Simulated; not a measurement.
**Magnetic state of Cr2CdSe4 from several starts**

Aim: find out whether Cr2CdSe4 carries moments, and which collinear order costs least.

Main program and level: unnamed code; PBEsol with U = 3.5 eV on Cr d; plane-wave spin-polarised DFT, collinear, default PAW files, self-consistent single point.

### 1. Starting point

It takes space group Fd-3m (No. 227, cubic). The conventional cell has a = 10.740 Å, b = 10.740 Å, c = 10.740 Å, α = 90.00°, β = 90.00°, γ = 90.00°. Nearest to Cr lie 6 Se at 2.54 Å. Cd has 4 Se at 2.59 Å nearest. Nearest to Se lie 3 Cr at 2.54 Å and 1 Cd at 2.59 Å. Farther neighbours and most contacts between anions are not listed.

### 2. Start 1: ferro ++++

The first start has every moment pointing the same way.

File input.yaml:

```yaml
crystal:
  lattice:
    - [0.0, 5.37, 5.37]
    - [5.37, 0.0, 5.37]
    - [5.37, 5.37, 0.0]
  atoms:
    - { symbol: Cr, position: [0.625, 0.625, 0.625], spin: 3.0 }
    - { symbol: Cr, position: [0.125, 0.625, 0.625], spin: 3.0 }
    - { symbol: Cr, position: [0.625, 0.625, 0.125], spin: 3.0 }
    - { symbol: Cr, position: [0.625, 0.125, 0.625], spin: 3.0 }
    - { symbol: Cd, position: [0.0, 0.0, 0.0] }
    - { symbol: Cd, position: [0.25, 0.25, 0.25] }
    - { symbol: Se, position: [0.3894, 0.3894, 0.3894] }
    - { symbol: Se, position: [0.4182, 0.8606, 0.8606] }
    - { symbol: Se, position: [0.3894, 0.3894, 0.8318] }
    - { symbol: Se, position: [0.8606, 0.4182, 0.8606] }
    - { symbol: Se, position: [0.8318, 0.3894, 0.3894] }
    - { symbol: Se, position: [0.8606, 0.8606, 0.8606] }
    - { symbol: Se, position: [0.3894, 0.8318, 0.3894] }
    - { symbol: Se, position: [0.8606, 0.8606, 0.4182] }
magnetization:
  spin_polarized: true
kpoints:
  mp_grid: { grid: [6, 6, 6] }
hamiltonian:
  xc: pbesol
  hubbard:
    sites: [{ species: Cr, l: d, u_eff: 3.5 }]
    projectors: ortho-atomic
scf:
  occupations: { method: fermi_dirac, width: 0.1 }
checkpoint:
  write: ground.run
  compress: false
  write_wavefunctions: false
  write_every: 100000
output:
  write_density: true
  write_potential: true
  elf: true
  volumetric_format: npy
```

On the command line:

```console
> dft run input.yaml --threads 4 --pin off --max-ram 15360MiB --backend cpu --events-out ev --progress --plain --runs-dir out
```

Numbers of over 12 decimals in the logs are rounded to 6 here.

The program printed:

```text
Engine: dft, aarch64-unknown-linux-gnu
Pseudopotentials: kind: paw
Pseudopotential: Cr, paw, valence charge 14, recommended cutoff 420 eV (normal), Cr.paw
Pseudopotential: Cd, paw, valence charge 20, recommended cutoff 420 eV (normal), Cd.paw
Pseudopotential: Se, paw, valence charge 16, recommended cutoff 420 eV (normal), Se.paw
Functional definition: PBEsol
  exchange = pbesol_x
  correlation = pbesol_c
Crystal: 14 atoms, lattice volume = 309.708 Å³
Basis set: ecut = 420 eV, 5985 PW (Γ)
Bands: 142, of which v1, the nominal top of the filled ones, is band 112 counted from 1 (111 counted from 0)
Symmetry: 48 space group operations
Space group: Fd-3m (ITA 227), of the structure as read, at distance tolerance 6.8e-5 Å
Magnetic group: BNS 227.128 (UNI 1630), of the structure as read, at distance tolerance 6.8e-5 Å
k-points: 16 of 216
Non-local potential: Cr, projectors of the file, l = 0: 3, l = 1: 2, l = 2: 3, l = 3: 1
Non-local potential: Cd, projectors of the file, l = 0: 3, l = 1: 2, l = 2: 2, l = 3: 1
Non-local potential: Se, projectors of the file, l = 0: 2, l = 1: 2, l = 2: 3, l = 3: 1
PAW form: soft (Blöchl's): semilocal exchange-correlation on the pseudo side does not see the compensation charge
PAW frozen core: Cr, regenerated for the run's functional, and the local potential with it (the file was generated under x = pbe(κ = 0.804, μ = 0.219515), c = pbe(β = 0.066725))
PAW frozen core: Cd, regenerated for the run's functional, and the local potential with it (the file was generated under x = pbe(κ = 0.804, μ = 0.219515), c = pbe(β = 0.066725))
PAW frozen core: Se, regenerated for the run's functional, and the local potential with it (the file was generated under x = pbe(κ = 0.804, μ = 0.219515), c = pbe(β = 0.066725))
PAW one-centre angular grid: Cr, 590 points (default); XC on 64 Gauss nodes
PAW one-centre angular grid: Cd, 590 points (default); XC on 64 Gauss nodes
PAW one-centre angular grid: Se, 590 points (default); XC on 64 Gauss nodes
Initial density: superposition of atomic densities (chi_scale 0.1, normalization cell, long waves kept (reshape's long-wave potential 0.04 eV rms))
Starting moments: Σ|m| = 12 μB on 4 of 14 sites
Initial wavefunctions: pseudopotential atomic-orbital guess
Functional: x = pbesol(κ = 0.804, μ = 0.123457), c = pbesol(β = 0.046)
SCF iter   1: F=—  HF=-73156.695180 eV  |F-HF|=—  |Δ(HF+E_count)|=         —  Δρ=3.66e-2 (↑3.66e-2 ↓2.72e-2)  dr2=8.95e0  dr2_m=1.13e0  M=12.266 μB ∫|m|=16.495 μB  β_m=1.00  ethr=3.10e-3  ⟨swp⟩=5.1  Hψ=14961  notcnv=0  defer=31
preconditioner: auto → Kerker (q_TF=auto, 2.585 Å⁻¹)  [metal: Δε(μ)=0.013 eV  Ē_g=10.281 eV  σ=0.100 eV  W_gap=0.03  n_scr=88 (ndim 8)  ℏωp=20.7 eV  f_vac=0.055  D(μ)=3.72/eV (n_scr^D=14)]
spin=Collinear: Kerker preconditioning applied to the charge; magnetization (m = ρ↑ − ρ↓) channel mixes plain (no charge-response kernel on spin).
SCF iter   2: F=—  HF=-73157.152348 eV  |F-HF|=—  |Δ(HF+E_count)|=   4.57e-1  Δρ=1.80e-2 (↑1.80e-2 ↓1.57e-2)  dr2=3.18e0  dr2_m=4.13e-2  M=12.026 μB ∫|m|=17.149 μB  β_m=1.00  ethr=3.10e-3  ⟨swp⟩=2.5  Hψ=7692  notcnv=0  defer=441
SCF iter   3: F=—  HF=-73157.179862 eV  |F-HF|=—  |Δ(HF+E_count)|=   2.75e-2  Δρ=9.25e-3 (↑9.25e-3 ↓8.11e-3)  dr2=7.97e-1  dr2_m=3.78e-3  M=12.014 μB ∫|m|=17.210 μB  β_m=1.00  ethr=1.42e-3  ⟨swp⟩=2.1  Hψ=5909  notcnv=0  defer=441
SCF iter   4: F=—  HF=-73157.350569 eV  |F-HF|=—  |Δ(HF+E_count)|=   1.71e-1  Δρ=4.46e-3 (↑4.46e-3 ↓4.22e-3)  dr2=1.72e-1  dr2_m=7.50e-4  M=12.012 μB ∫|m|=17.195 μB  β_m=1.00  ethr=3.56e-4  ⟨swp⟩=2.2  Hψ=5924  notcnv=0  defer=441
SCF iter   5: F=—  HF=-73157.496077 eV  |F-HF|=—  |Δ(HF+E_count)|=   1.46e-1  Δρ=1.14e-3 (↑1.14e-3 ↓1.06e-3)  dr2=2.53e-2  dr2_m=2.58e-4  M=12.012 μB ∫|m|=17.127 μB  β_m=0.30  ethr=7.67e-5  ⟨swp⟩=2.1  Hψ=8771  notcnv=0  defer=472
SCF iter   6: F=—  HF=-73157.611684 eV  |F-HF|=—  |Δ(HF+E_count)|=   1.16e-1  Δρ=1.56e-3 (↑1.56e-3 ↓9.12e-4)  dr2=2.33e-2  dr2_m=1.59e-3  M=12.010 μB ∫|m|=17.022 μB  β_m=0.30  ethr=1.13e-5  ⟨swp⟩=1.3  Hψ=4180  notcnv=0  defer=474
SCF iter   7: F=—  HF=-73157.698177 eV  |F-HF|=—  |Δ(HF+E_count)|=   8.65e-2  Δρ=4.05e-3 (↑4.05e-3 ↓2.23e-3)  dr2=1.47e-1  dr2_m=3.26e-3  M=12.017 μB ∫|m|=17.128 μB  β_m=1.00  ethr=1.04e-5  ⟨swp⟩=2.0  Hψ=8025  notcnv=0  defer=483
SCF iter   8: F=—  HF=-73157.706826 eV  |F-HF|=—  |Δ(HF+E_count)|=   8.65e-3  Δρ=1.40e-3 (↑4.58e-4 ↓1.40e-3)  dr2=8.97e-3  dr2_m=1.68e-3  M=12.012 μB ∫|m|=16.948 μB  β_m=0.30  ethr=1.04e-5  ⟨swp⟩=2.0  Hψ=7405  notcnv=0  defer=504
SCF iter   9: F=—  HF=-73157.726388 eV  |F-HF|=—  |Δ(HF+E_count)|=   1.96e-2  Δρ=1.09e-3 (↑9.40e-4 ↓1.09e-3)  dr2=9.05e-4  dr2_m=2.70e-3  M=12.011 μB ∫|m|=16.869 μB  β_m=0.30  ethr=4.01e-6  ⟨swp⟩=1.0  Hψ=4193  notcnv=0  defer=504
SCF iter  10: F=—  HF=-73157.739883 eV  |F-HF|=—  |Δ(HF+E_count)|=   1.35e-2  Δρ=1.28e-3 (↑1.28e-3 ↓8.08e-4)  dr2=1.04e-3  dr2_m=3.09e-3  M=12.010 μB ∫|m|=16.800 μB  β_m=0.30  ethr=4.04e-7  ⟨swp⟩=2.0  Hψ=7616  notcnv=0  defer=504
[...]
SCF iter  13: F=—  HF=-73157.756557 eV  |F-HF|=—  |Δ(HF+E_count)|=   3.08e-3  Δρ=7.86e-4 (↑7.86e-4 ↓6.49e-4)  dr2=1.59e-4  dr2_m=1.45e-3  M=12.010 μB ∫|m|=16.680 μB  β_m=0.30  ethr=6.08e-8  ⟨swp⟩=2.0  Hψ=5453  notcnv=0  defer=504
SCF iter  14: F=—  HF=-73157.758564 eV  |F-HF|=—  |Δ(HF+E_count)|=   2.01e-3  Δρ=6.03e-4 (↑5.92e-4 ↓6.03e-4)  dr2=5.71e-6  dr2_m=1.01e-3  M=12.010 μB ∫|m|=16.655 μB  β_m=0.30  ethr=6.08e-8  ⟨swp⟩=2.0  Hψ=7552  notcnv=0  defer=504
SCF iter  15: F=—  HF=-73157.759876 eV  |F-HF|=—  |Δ(HF+E_count)|=   1.31e-3  Δρ=5.90e-4 (↑5.90e-4 ↓5.18e-4)  dr2=3.35e-5  dr2_m=8.70e-4  M=12.009 μB ∫|m|=16.627 μB  β_m=0.30  ethr=2.55e-9  ⟨swp⟩=2.3  Hψ=7977  notcnv=0  defer=498
Mixer restart at iter 15: flushing history
spin-set hold released at iteration 15 (site moments' squared step at or under half its running peak, from the soft ceiling on): the magnetisation degrees of freedom join the quasi-Newton model from the next iteration; the mixer history was flushed
SCF iter  16: F=—  HF=-73157.760815 eV  |F-HF|=—  |Δ(HF+E_count)|=   9.39e-4  Δρ=5.97e-4 (↑5.97e-4 ↓4.28e-4)  dr2=1.48e-4  dr2_m=7.45e-4  M=12.009 μB ∫|m|=16.602 μB  β_m=0.50  ethr=2.55e-9  ⟨swp⟩=2.1  Hψ=7597  notcnv=0  defer=498
SCF iter  17: F=—  HF=-73157.762628 eV  |F-HF|=—  |Δ(HF+E_count)|=   1.81e-3  Δρ=2.71e-4 (↑1.76e-4 ↓2.71e-4)  dr2=4.63e-5  dr2_m=1.26e-4  M=12.009 μB ∫|m|=16.535 μB  β_m=0.66  ethr=2.55e-9  ⟨swp⟩=3.1  Hψ=9514  notcnv=0  defer=498
SCF iter  18: F=—  HF=-73157.763040 eV  |F-HF|=—  |Δ(HF+E_count)|=   4.12e-4  Δρ=1.26e-4 (↑1.26e-4 ↓5.08e-5)  dr2=4.55e-5  dr2_m=2.02e-5  M=12.009 μB ∫|m|=16.474 μB  β_m=0.75  ethr=2.55e-9  ⟨swp⟩=3.0  Hψ=8547  notcnv=0  defer=498
SCF iter  19: F=—  HF=-73157.763063 eV  |F-HF|=—  |Δ(HF+E_count)|=   2.30e-5  Δρ=4.87e-5 (↑4.87e-5 ↓2.93e-5)  dr2=2.04e-5  dr2_m=4.20e-7  M=12.009 μB ∫|m|=16.467 μB  β_m=0.88  ethr=2.55e-9  ⟨swp⟩=2.3  Hψ=7742  notcnv=0  defer=499
SCF iter  20: F=—  HF=-73157.763062 eV  |F-HF|=—  |Δ(HF+E_count)|=   1.02e-6  Δρ=1.95e-5 (↑1.95e-5 ↓1.08e-5)  dr2=3.48e-6  dr2_m=7.36e-8  M=12.009 μB ∫|m|=16.466 μB  β_m=0.84  ethr=2.55e-9  ⟨swp⟩=2.7  Hψ=7918  notcnv=0  defer=500
SCF iter  21: F=-73157.763061 eV  HF=-73157.763061 eV  |F-HF|=9.31e-8  |Δ(HF+E_count)|=   6.30e-7  Δρ=1.89e-6 (↑1.89e-6 ↓1.21e-6)  dr2=3.34e-8  dr2_m=1.34e-9  M=12.009 μB ∫|m|=16.465 μB  ethr=4.46e-11  ⟨swp⟩=7.8  Hψ=18331  notcnv=0
SCF 1 converged in 21 iterations: F = -73157.763061 eV  dr2 = 3.34e-8
  greatest PAW one-centre occupation: 1.000 electrons in one spin orbital (limit 2), on the Cd atom at site 5 (counted from 0), in its partial waves of l = 0
SCF converged after 21 iterations
Magnetization: 12.0092 μB (118.0046 up, 105.9954 down)
Absolute magnetization: 16.3584 μB (∫|ρ↑−ρ↓|, with the PAW one-centre terms)
Spin contamination: 1.0690 ħ² per cell (⟨S²⟩ above its minimum at these occupations)
Per-site moments (μB) at R_I (Å): [(3.151417, 1.047659), (3.151417, 1.047659), (3.151417, 1.047659), (3.151417, 1.047659), (-0.011103, 1.069674), (-0.011103, 1.069674), (-0.189385, 1.047659), (-0.189385, 1.047659), (-0.189385, 1.047659), (-0.189385, 1.047659), (-0.189385, 1.047659), (-0.189385, 1.047659), (-0.189385, 1.047659), (-0.189385, 1.047659)]
Free energy (F): -73157.763061 eV
Harris-Foulkes:  -73157.763061 eV  (|F-HF|=9.31e-8)
Internal energy: -73157.734427 eV  (E = F + TS)
E sigma→0 (E₀):  -73157.748744 eV
Entropy (-TS):   -0.028634 eV (-2.045 meV/atom)
Fermi energy:    9.638284 eV
--- Per-component energies (eV) ---
  E_band       = -4944.151001
  E_kinetic    = 3328.379525
  E_local      = -33724.680281  (includes V_loc(G=0)·N_el)
  E_nonlocal   = -4333.945800
  E_hartree    = 16019.812252
  E_xc         = -1729.084856
  E_vxc        = -1933.173467  (∫ρ·V_xc dr)
  E_hubbard    = 7.136361  (on-site DFT+U / exact-exchange correction)
  E_vhub       = -18.812754  (the Hubbard potential's part of the band-sum identity)
  E_paw        = -27648.493428  (= ΣΔE_a)
  E_vpaw       = -301.517129  (= ΣTr[D̂ρ^β])
  E_aug_tail   = -0.003407  (compensation charges beyond the density's cutoff)
  E_ewald      = -25086.246314
  E_core_change = 9.391521  (= ΣΔE_core)
  E_smearing   = -0.028634  (= −TS)
  E_closure    = 0.000000  (closes the sum)
  Σ components = -73157.763061   (vs F -73157.763061, Δ=0.00e0)
--- Band table (eV; the first three rows and the last of 32) ---
  k-point 0 ↑: bands = [... 108 lower, 7.1436, 7.4760, 7.4760, 7.4760, 7.9220, 7.9220, 7.9220, 9.4928, ... 26 higher]
  k-point 1 ↑: bands = [... 108 lower, 7.3956, 7.4354, 7.4528, 7.4528, 7.9201, 7.9201, 7.9906, 8.9477, ... 26 higher]
  k-point 2 ↑: bands = [... 108 lower, 7.2908, 7.5827, 7.5827, 7.6058, 8.1291, 8.1309, 8.1967, 8.1967, ... 26 higher]
  k-point 15 ↓: bands = [... 108 lower, 12.3446, 12.3446, 12.5285, 12.5285, 12.7815, 12.7815, 12.8424, 12.8424, ... 26 higher]
Occupation matrices written to <dir>
```

The job ended after 46 s (4 threads of Arm Neoverse V2, shared host; peak memory 2 GiB; 3 min of CPU time).

Site moment by atom:

| atom | site moment (μB) |
| --- | --- |
| Cr1 | 3.15 |
| Cr2 | 3.15 |
| Cr3 | 3.15 |
| Cr4 | 3.15 |
| Cd5 | -0.01 |
| Cd6 | -0.01 |
| Se7 | -0.19 |
| Se8 | -0.19 |
| Se9 | -0.19 |
| Se10 | -0.19 |
| Se11 | -0.19 |
| Se12 | -0.19 |
| Se13 | -0.19 |
| Se14 | -0.19 |

The run ends ferromagnetic, with moments up to 3.15 μB.

Spin density in the ac plane at fractional y = 0.389, with atoms of Se within 0.2 Å of it.

Values in units of 1e-2 e/Å³, 11 rows by 16 columns, each cell a mean:
```
-1.1 -0.2 -0.4 -1.5 -2.3 -1.5 -2.0 -1.9 -0.6 -0.1 -0.8 -3.1 -5.1 -3.0 -4.0 -3.6
-2.4  0.0  0.6 -0.8 -3.9 -1.6  4.2 -3.5 -2.8 -0.1  0.5 -0.8 -3.7 -1.3  1.3 -4.3
-2.5  0.3  2.1  1.9 -0.4 -3.9 -3.1 -4.5 -4.3 -0.5  1.9  2.1  0.3 -2.5 -4.4 -4.8
-1.2  0.1  1.6  2.6  1.9  0.2 -1.5 -2.2 -1.7 -0.3  1.4  2.5  2.1  0.6 -0.9 -1.7
-0.3 -0.1  0.1  0.0 -0.6 -1.0 -0.4  0.5  1.0  0.7  0.0 -0.7 -0.7 -0.4 -0.1 -0.2
-0.2 -0.1 -0.4 -1.6 -4.0 -4.8 -4.2 -2.3  0.4  0.9 -0.7 -4.0 -5.0 -4.2 -2.7 -0.9
-0.5 -0.1 -0.2 -0.8 -2.2 -0.5  4.6 -3.6 -2.9 -0.1 -0.3 -3.6 -3.2  4.7 -1.2 -1.8
-0.5 -0.1  0.0 -0.1 -0.4 -1.1 -1.7 -4.2 -4.2 -0.6  1.1  0.1 -3.1 -3.8 -2.7 -1.6
-0.6 -0.1  0.0  0.0  0.0 -0.2 -0.9 -1.9 -1.8 -0.1  2.0  2.8  1.4 -0.8 -2.0 -1.5
-0.2 -0.1  0.0  0.0  0.0  0.0 -0.1 -0.3 -0.3  0.0  0.8  1.6  1.6  0.8  0.0 -0.3
-0.2 -0.1 -0.3 -0.4 -0.4 -0.4 -0.4 -0.3 -0.1 -0.2 -0.6 -1.4 -1.9 -1.9 -1.4 -0.6
```
Columns run along a (7.6 Å), rows up along c (7.6 Å). Atoms in or near the plane, at fractional coordinates: Se at (0.39, 0.39), Se at (0.39, 0.83), Se at (0.86, 0.86), Se at (0.83, 0.39).

Valence density in the ac plane at fractional y = 0.389, with atoms of Se within 0.2 Å of it. It is the smooth field of the valence electrons, not physical close to the nuclei.

Values in e/Å³, 11 rows by 16 columns, each cell a mean:
```
 0  0  0  0  1  2  2  0  0  0  0  0  2  7  4  1
 0  0  0  0  1 11 24  6  1  0  0  0  1 11 17  3
 0  0  0  0  0  2  8  5  1  0  0  0  0  1  2  1
 0  0  0  0  0  0  0  0  0  0  0  0  0  0  0  0
 0  0  0  0  0  0  0  0  0  0  0  0  0  0  0  0
 0  0  0  0  1  3  3  1  0  0  0  1  3  3  1  0
 0  0  0  0  1 10 26  7  1  0  0  1  8 27  8  1
 0  0  0  0  0  1  5  4  1  0  0  0  1  5  4  1
 0  0  1  1  1  0  0  0  0  0  0  0  0  0  0  0
 0  0  0  0  1  0  0  0  0  0  0  0  0  0  0  0
 0  0  0  0  0  0  0  0  0  0  0  0  0  0  0  0
```
Columns run along a (7.6 Å), rows up along c (7.6 Å). Atoms in or near the plane, at fractional coordinates: Se at (0.39, 0.39), Se at (0.39, 0.83), Se at (0.86, 0.86), Se at (0.83, 0.39).

ELF in the ac plane at fractional y = 0.389, with atoms of Se within 0.2 Å of it. It is the smooth field of the valence electrons, not physical close to the nuclei.

Ten even steps from '0' (0.03) to '9' (0.80), each cell a mean:
```
300489999851027999997
720389988984126995589
951279843797314995259
983159951499622798559
984127985599731389999
974112689899731137999
652111247887521112467
211123222444212332122
000257753111125776310
000379997420147999741
100489999852148999985
310379854884148854798
621259941497327951389
721126984599524885489
731223799899722699899
732332369999731279999
622343225787521125788
311233212343211111234
001122111000012443100
000123322100015788520
000367776310026999973
```
Columns run along a (7.6 Å), rows up along c (7.6 Å). Atoms in or near the plane, at fractional coordinates: Se at (0.39, 0.39), Se at (0.39, 0.83), Se at (0.86, 0.86), Se at (0.83, 0.39).

[end of part 1 of 2]

[Logs and program files are shortened in this print: banners, set-up blocks, solver, clock and traceback lines can be left out without a mark of their own.]

[Logs are printed without paths, hosts, clocks, repeated set-up lines and the standing remarks that a program may print on its own settings, such as how far it seeks lower states.]

[Hosts, paths, dates, database ids (printed as entryN), source tags and the programs' standing remarks are cut or masked in the printed files.]

[Where a cell is said to come from a database of computed structures, the database is the Materials Project.]
